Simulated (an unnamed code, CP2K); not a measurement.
# CP2K runs on fluorite-type ScH2, an end member of the NbH2–ScH2 series (96 atoms), part 2 of 2

How do the settings of CP2K change the result for fluorite-type ScH2, an end member of the NbH2–ScH2 series (96 atoms)? A plane-wave run serves as the yardstick.

Program: CP2K 2026.2; the method stands at each step. Banners, paths, timers and routine set-up lines are dropped from the logs unmarked, and long logs keep their key lines alone; longer cuts are marked.

So far. Step 4 (PBE, DZVP-MOLOPT-SR, 560/50 Ry, diagonalisation): Against the first run (15 %), the force difference from the reference is 15 %: the change moves forces by 0.40 meV/Å r.m.s., so most of the difference comes from elsewhere.

## Step 5: PBE, SZV-MOLOPT-SR, 800/50 Ry, diagonalisation

Method: Kohn-Sham DFT, PBE, GTH-PBE pseudopotentials, Gaussian and plane waves, SZV-MOLOPT-SR-GTH, diagonalisation.

input.inp reads:

```
&GLOBAL
  PROJECT cell
  RUN_TYPE ENERGY_FORCE
  PRINT_LEVEL LOW
&END GLOBAL
&FORCE_EVAL
  METHOD QS
  STRESS_TENSOR ANALYTICAL
  &DFT
    BASIS_SET_FILE_NAME BASIS_MOLOPT
    POTENTIAL_FILE_NAME GTH_POTENTIALS
    &MGRID
      CUTOFF 800
      REL_CUTOFF 50
      NGRIDS 5
    &END MGRID
    &QS
      EPS_DEFAULT 1.0E-12
    &END QS
    &SCF
      SCF_GUESS ATOMIC
      EPS_SCF 1.0E-06
      MAX_SCF 200
      ADDED_MOS 44
      &DIAGONALIZATION
        ALGORITHM STANDARD
      &END DIAGONALIZATION
      &SMEAR ON
        METHOD FERMI_DIRAC
        ELECTRONIC_TEMPERATURE [K] 580
      &END SMEAR
      &MIXING
        METHOD BROYDEN_MIXING
        ALPHA 0.15
        NBROYDEN 8
      &END MIXING
      &PRINT
        &RESTART OFF
        &END RESTART
      &END PRINT
    &END SCF
    &XC
      &XC_FUNCTIONAL PBE
      &END XC_FUNCTIONAL
    &END XC
    &PRINT
      &MULLIKEN ON
      &END MULLIKEN
      &HIRSHFELD ON
        SHAPE_FUNCTION DENSITY
      &END HIRSHFELD
      &MO ON
        EIGENVALUES T
        OCCUPATION_NUMBERS T
        MO_INDEX_RANGE 197 220
        &EACH
          QS_SCF 0
        &END EACH
        ADD_LAST NUMERIC
      &END MO
    &END PRINT
  &END DFT
  &SUBSYS
    &CELL
      A 9.56640 0.00000 0.00000
      B 0.00000 9.56640 0.00000
      C 0.00000 0.00000 9.56640
    &END CELL
    &TOPOLOGY
      COORD_FILE_NAME structure.xyz
      COORD_FILE_FORMAT XYZ
    &END TOPOLOGY
    &KIND Sc
      BASIS_SET SZV-MOLOPT-SR-GTH-q11
      POTENTIAL GTH-PBE-q11
    &END KIND
    &KIND H
      BASIS_SET SZV-MOLOPT-SR-GTH-q1
      POTENTIAL GTH-PBE-q1
    &END KIND
  &END SUBSYS
  &PRINT
    &FORCES ON
    &END FORCES
    &STRESS_TENSOR ON
    &END STRESS_TENSOR
  &END PRINT
&END FORCE_EVAL
```

structure.xyz reads:

```xyz
96

[... 96 atom lines left out: the same atoms as in the first run ...]
```

Command:

```bash
$ OMP_NUM_THREADS=2 cp2k.psmp -i input.inp > output.txt
```

Numbers of over 12 decimals in the logs are rounded to 6 here.

What it wrote:

```text
CP2K| version string:                                       CP2K version 2026.2
 CP2K| Input file name                                                 input.inp
 GLOBAL| Basis set file name                                        BASIS_MOLOPT
 GLOBAL| Potential file name                                      GTH_POTENTIALS
 GLOBAL| Run type                                                   ENERGY_FORCE
 GLOBAL| Total number of message passing processes                             1
 GLOBAL| Number of threads for this process                                    2
 TOTAL NUMBERS AND MAXIMUM NUMBERS
  Total number of            - Atomic kinds:                                   2
                             - Atoms:                                         96
[... lines left out ...]
                        Smear method:                                FERMI_DIRAC
[... lines left out ...]
 Number of electrons:                                                        416
[... lines left out ...]
  Step     Update method    Convergence         Total energy    Change
[... lines left out ...]
  *** SCF run converged in    19 steps ***
[... lines left out ...]
  Fermi energy:                                                 0.350176
  Total energy:                                             -1529.485887
  Total energy (extrapolated to T->0):                      -1529.473829
[... lines left out ...]
 MO| E(Fermi):            0.350176 a.u.          9.528776 eV
[... lines left out ...]
 !-----------------------------------------------------------------------------!
 !-----------------------------------------------------------------------------!
                           Hirshfeld Charges
  #Atom  Element  Kind  Ref Charge     Population                    Net charge
      1       Sc     1      11.000         10.725                         0.275
      2       H      2       1.000          1.144                        -0.144
      3       H      2       1.000          1.137                        -0.137
[...]
95       H      2       1.000          1.142                        -0.142
     96       H      2       1.000          1.142                        -0.142
  Total Charge                                                           -0.000
 !-----------------------------------------------------------------------------!
 ENERGY| Total FORCE_EVAL ( QS ) energy [hartree]          -1529.485881
 FORCES| Atomic forces [hartree/bohr]
 FORCES|   Atom     x               y               z               |f|
 FORCES|      1 -4.74032572E-03 -2.07071419E-03  2.37508684E-03   5.69206314E-03
 FORCES|      2  2.17069537E-03 -5.17535461E-04 -2.84704650E-03   3.61737959E-03
 FORCES|      3  3.12019607E-05  3.55201171E-04 -3.97186986E-03   3.98784298E-03
[...]
FORCES|     95 -5.93393165E-04 -1.90238657E-03  7.35149891E-04   2.12406108E-03
 FORCES|     96 -1.46875427E-03 -5.04011317E-04 -1.94333222E-04   1.56493831E-03
 FORCES| Sum     6.71457159E-06  6.78185642E-06 -1.44972700E-05
 FORCES| Total atomic force                                       1.73565517E-05
 STRESS| Analytical stress tensor [bar]
 STRESS|                        x                   y                   z
 STRESS|      x       -7.65029421376E+04   3.68052776454E+02  -4.76730819778E+02
 STRESS|      y        3.68052776454E+02  -7.72061202718E+04  -1.38560169848E+03
 STRESS|      z       -4.76730819778E+02  -1.38560169848E+03  -7.66898905953E+04
 STRESS| 1/3 Trace                                            -7.67996510016E+04
```

Compared with the plane-wave run:

```yaml
r_m_s_force_component: 0.1361 eV/Å
r_m_s_difference_of_force_components: 130.6 meV/Å
longest_difference_of_force_vectors: 579.2 meV/Å
force_difference_over_r_m_s_force: 67.11 %
slope_of_forces_against_the_reference_s: 0.5193
correlation_of_force_components: 0.7426
pressure: -7.68 GPa
pressure_difference: -8.597 GPa
```

This is a coarse setting, run to see what it loses.

Against the first run (15 %), the force difference from the reference is 67 %, with 384 basis functions against 1152: the smaller basis costs accuracy.

The difference per atom is largest on Sc (0.32 eV/Å on average, against 0.12 on H).

## Step 6: GFN1-xTB, diagonalisation

Method: GFN1-xTB tight binding (the program's own implementation), diagonalisation.

input.inp reads:

```
&GLOBAL
  PROJECT cell
  RUN_TYPE ENERGY_FORCE
  PRINT_LEVEL LOW
&END GLOBAL
&FORCE_EVAL
  METHOD QS
  STRESS_TENSOR ANALYTICAL
  &DFT
    &QS
      METHOD XTB
      &XTB
        GFN_TYPE 1
        DO_EWALD T
        CHECK_ATOMIC_CHARGES F
      &END XTB
    &END QS
    &SCF
      SCF_GUESS ATOMIC
      EPS_SCF 1.0E-06
      MAX_SCF 200
      ADDED_MOS 72
      &DIAGONALIZATION
        ALGORITHM STANDARD
      &END DIAGONALIZATION
      &SMEAR ON
        METHOD FERMI_DIRAC
        ELECTRONIC_TEMPERATURE [K] 580
      &END SMEAR
      &MIXING
        METHOD BROYDEN_MIXING
        ALPHA 0.15
        NBROYDEN 8
      &END MIXING
      &PRINT
        &RESTART OFF
        &END RESTART
      &END PRINT
    &END SCF
    &PRINT
      &MULLIKEN ON
      &END MULLIKEN
    &END PRINT
  &END DFT
  &SUBSYS
    &CELL
      A 9.56640 0.00000 0.00000
      B 0.00000 9.56640 0.00000
      C 0.00000 0.00000 9.56640
    &END CELL
    &COORD
      SCALED
      Sc 0.00169 0.00208 0.99225
      H 0.12340 0.12390 0.12710
      H 0.37410 0.37593 0.38081
      Sc 0.00505 0.24777 0.24154
      H 0.12494 0.37837 0.37226
      H 0.37500 0.12670 0.12522
      Sc 0.24433 0.99949 0.24820
      H 0.38082 0.12322 0.37747
      H 0.12366 0.37524 0.12403
      Sc 0.24933 0.24741 0.00401
      H 0.37457 0.37287 0.12267
      H 0.12424 0.12613 0.37634
      Sc 0.99618 0.99979 0.49957
      H 0.12724 0.12334 0.62320
      H 0.38014 0.37926 0.87198
      Sc 0.00100 0.25241 0.75423
      H 0.12645 0.37411 0.87040
      H 0.37228 0.12809 0.62902
      Sc 0.24765 0.00122 0.74890
      H 0.37711 0.12550 0.87717
[... 72 atom lines left out ...]
      H 0.62511 0.87278 0.62193
      Sc 0.75470 0.75105 0.50785
      H 0.87382 0.87835 0.62517
      H 0.62564 0.62729 0.87019
    &END COORD
  &END SUBSYS
  &PRINT
    &FORCES ON
    &END FORCES
    &STRESS_TENSOR ON
    &END STRESS_TENSOR
  &END PRINT
&END FORCE_EVAL
```

Command:

```bash
$ OMP_NUM_THREADS=1 cp2k.psmp -i input.inp > output.txt
```

What it wrote:

```text
CP2K| version string:                                       CP2K version 2026.2
 CP2K| Input file name                                                 input.inp
 GLOBAL| Basis set file name                                           BASIS_SET
 GLOBAL| Potential file name                                           POTENTIAL
 GLOBAL| Run type                                                   ENERGY_FORCE
 GLOBAL| Total number of message passing processes                             1
 GLOBAL| Number of threads for this process                                    1
[... lines left out ...]
                        Smear method:                                FERMI_DIRAC
[... lines left out ...]
 Number of electrons:                                                        160
[... lines left out ...]
  Step     Update method    Convergence         Total energy    Change
[... lines left out ...]
  Leaving inner SCF loop after reaching   200 steps.
  Core Hamiltonian energy:                                    148.906396
  Repulsive potential energy:                                   0.051509
  Electronic energy:                                          114.244229
  DFTB3 3rd order energy:                                      62.369499
  Dispersion energy:                                           -0.467255
  Correction for halogen bonding:                               0.000000
  Electronic entropic energy:                                  -0.00511559
  Fermi energy:                                                -3.416816
  Total energy:                                               325.104060
  Total energy (extrapolated to T->0):                        325.106618
 *   ___                                                                       *
 *  /   \                                                                      *
 * [ABORT]                                                                     *
 *  \___/     SCF run NOT converged. To continue the calculation regardless,   *
 *    |             please set the keyword IGNORE_CONVERGENCE_FAILURE.         *
 *  O/|                                                                        *
 * /| |                                                                        *
```

The run stopped without converging, so its numbers are no property of the system.

## Step 7: Side by side

Differences are against the plane-wave reference, forces as r.m.s. over components; share is that over the reference's r.m.s. force, slope the least-squares factor from reference forces to these. Total energies of different programs have different zeros and aren't compared.

```tsv
run	Δ force, r.m.s. (meV/Å)	share (%)	slope	Δ pressure (GPa)	cores	CPU time	memory (GiB)
reference	-	-	-	-	4	25 s	1.2
CP2K PBE, DZVP-MOLOPT-SR, 800/50 Ry, diagonalisation	30.1	15.5	1.007	-1.09	4	-	-
CP2K PBE, DZVP-MOLOPT-SR, 800/30 Ry, diagonalisation (coarse)	30.1	15.5	1.007	-1.09	4	-	-
CP2K PBE, DZVP-MOLOPT-SR, 560/50 Ry, diagonalisation (coarse)	30.1	15.5	1.007	-1.09	4	-	-
CP2K PBE, SZV-MOLOPT-SR, 800/50 Ry, diagonalisation (coarse)	131	67.1	0.519	-8.60	2	-	-
```

Rows marked coarse were listed beforehand as settings not expected to be converged; some can still land near the reference.

CPU time is summed over cores on a shared host, where runs went side by side, so it is rough. Memory under MPI is the largest rank's times the ranks.

Mean charges by element (e), by run and scheme:

```tsv
run	scheme	Sc	H
reference	Löwdin	+0.62	-0.27
CP2K PBE, DZVP-MOLOPT-SR, 800/50 Ry, diagonalisation	Mulliken	-0.01	0.00
CP2K PBE, DZVP-MOLOPT-SR, 800/50 Ry, diagonalisation	Hirshfeld	+0.27	-0.13
CP2K PBE, DZVP-MOLOPT-SR, 560/50 Ry, diagonalisation	Mulliken	-0.01	0.00
CP2K PBE, DZVP-MOLOPT-SR, 560/50 Ry, diagonalisation	Hirshfeld	+0.27	-0.13
```

The reference's Löwdin charges lack the electrons that the projection spills, 0.024 e an atom on average.

Within one program, basis, potentials and functional, energies share a zero. Each run against its twin at the usual cutoff or grid and solver:

```tsv
run	twin	Δ energy (meV/atom)	Δ force, r.m.s. (meV/Å)
CP2K PBE, DZVP-MOLOPT-SR, 800/30 Ry, diagonalisation	DZVP-MOLOPT-SR, 800/50 Ry, diagonalisation	-0.0444	0.124
CP2K PBE, DZVP-MOLOPT-SR, 560/50 Ry, diagonalisation	DZVP-MOLOPT-SR, 800/50 Ry, diagonalisation	1.0e-4	0.395
```

## Step 8: What came out

```yaml
nearest_in_forces: a tie at 15 % of 3 runs: CP2K PBE, DZVP-MOLOPT-SR, 800/50 Ry, diagonalisation; CP2K PBE, DZVP-MOLOPT-SR, 800/30 Ry, diagonalisation (coarse); CP2K PBE, DZVP-MOLOPT-SR, 560/50 Ry, diagonalisation (coarse)
```

**Reading.** The PBE run in local orbitals, coarse settings apart, differs by 15 % (CP2K PBE, DZVP-MOLOPT-SR, 800/50 Ry, diagonalisation); basis, grid and potentials can all enter. Runs with settings chosen to be coarse differ by 15 % (CP2K PBE, DZVP-MOLOPT-SR, 800/30 Ry, diagonalisation) to 67 % (CP2K PBE, SZV-MOLOPT-SR, 800/50 Ry, diagonalisation), their programs' other errors included. In pressure, CP2K PBE, SZV-MOLOPT-SR, 800/50 Ry, diagonalisation misses by -8.6 GPa, at the same functional. Charges hang on scheme and program or settings: among these rows the mean for Sc runs from -0.01 to +0.62 e. The electronic-structure runs sample only Γ, in a cell whose shortest periodic width is 10 Å, which is coarse for a cell with partly filled levels.

[Also dropped from logs without a mark: logging warnings of Python, and SIESTA's first energy breakdown and zero terms.]

[Logs are printed without paths, hosts, clocks, repeated set-up lines and the standing remarks that a program may print on its own settings, such as how far it seeks lower states.]

[Hosts, paths, dates, database ids (printed as entryN), source tags and the programs' standing remarks are cut or masked in the printed files.]
